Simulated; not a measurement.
## Ionic liquid EMIM+ Cl- at 300 K (100 atoms): a reference run and its variants

Density of this cell: 1.18 g/cm³. The cell holds 100 atoms: 30 C, 10 N, 55 H and 5 Cl. Cell: a = 10.099 Å, b = 10.099 Å, c = 10.099 Å, α = 90.0°, β = 90.0°, γ = 90.0°. 5 EMIM+, 5 Cl- placed at random, at 1.18 g/cm³; overlaps pushed apart, then 10 ps at 700 K with Joung-Cheatham ions (J. Phys. Chem. B 112, 9020 (2008)); MMFF94 bonds, angles, torsions, charges and radii (Halgren, J. Comput. Chem. 17, 490 (1996)) in harmonic and 12-6 forms; charges of ions scaled by 0.8. Snapshot after 30 ps at 300 K and fixed volume.

Geometry: as in the input.

Reference run: Kohn-Sham DFT, PBE+D4, PAW (set soft_2), plane waves, cutoff 420 eV, Γ point, fixed occupations.

- r.m.s. force component: 1.008 eV/Å
- pressure: 2.71 GPa
- gap (highest filled to lowest empty level): 2.327 eV
- SCF cycles: 9
- time: 12 s on 4 threads of Arm Neoverse V2, shared host

Q: Estimate how much each variant changes the results, and its time and memory.
- cutoff 350 eV
- own harder PAW set (870 eV)
- functional HSE06+D4
- support functions low
- support functions medium
- k-mesh 2×2×2
- functional BLYP+D4
- functional revPBE+D4

Differences are against the plane-wave reference (Kohn-Sham DFT, PBE+D4, PAW (set soft_2), plane waves), whose r.m.s. force component is 1.01 eV/Å. Energies are set beside the reference only for runs with its functional, potentials and electron count. The program adds a Pulay correction for the finite basis to its stress, so pressure follows the cutoff otherwise than in a code without one. Times are for 4 threads of Arm Neoverse V2, shared host. The reference's time includes grids, which some other runs skip.

```csv
run,"Δ force, r.m.s. (meV/Å)",share of r.m.s. force (%),Δ energy (meV/atom),Δ pressure (GPa),Δ gap (eV),cycles,time,host memory (GiB)
reference,-,-,-,-,-,9,12 s,1.0
cutoff 350 eV,20.8,2.06,18.1,0.186,0.0039,9,8.9 s,0.86
own harder PAW set (870 eV),9.38,0.931,-,5.0e-4,-1.0e-4,12,28 s,2.6
functional HSE06+D4,189,18.8,-,-2.33,1.37,18,1.9 min,2.1
support functions low,5.53,0.549,-3.55,-0.0272,6.0e-4,11,49 s,1.5
support functions medium,5.49,0.544,-3.55,-0.0278,-5.0e-4,13,55 s,1.5
k-mesh 2×2×2,7.01,0.696,-0.119,-0.0015,-0.0068,9,69 s,4.9
functional BLYP+D4,131,13.0,-,-0.0478,-0.0482,10,11 s,1.1
functional revPBE+D4,67.7,6.72,-,0.178,-0.0088,9,10 s,1.1
```

Among the changes of functional, dispersion, potentials or spin set against this reference, functional HSE06+D4 moves the forces most, by 189 meV/Å r.m.s. (19 %). Among numerical settings the force difference runs from 5.5 meV/Å (support functions medium) to 21 meV/Å (cutoff 350 eV). At 100 atoms the fastest of the runs at a preset level, support functions low, takes roughly 4.0 times the time of plane waves (whose run also made extra analyses, so the like-for-like ratio is larger), in 11 SCF cycles against 9. Differences between support functions and plane waves include what basis error the plane-wave run still has. The gap changes by +1.37 eV with HSE06 (besides, the parameters of the dispersion term change with the functional). 

[Logs are printed without paths, hosts, clocks, repeated set-up lines and the standing remarks that a program may print on its own settings, such as how far it seeks lower states.]

[Hosts, paths, dates, database ids (printed as entryN), source tags and the programs' standing remarks are cut or masked in the printed files.]

[The MMFF94 radii named for the starting cell were scaled by 0.96; in molecules described by MMFF94, hydrogen bound to N, O or S took a small fixed 12-6 site in their place.]
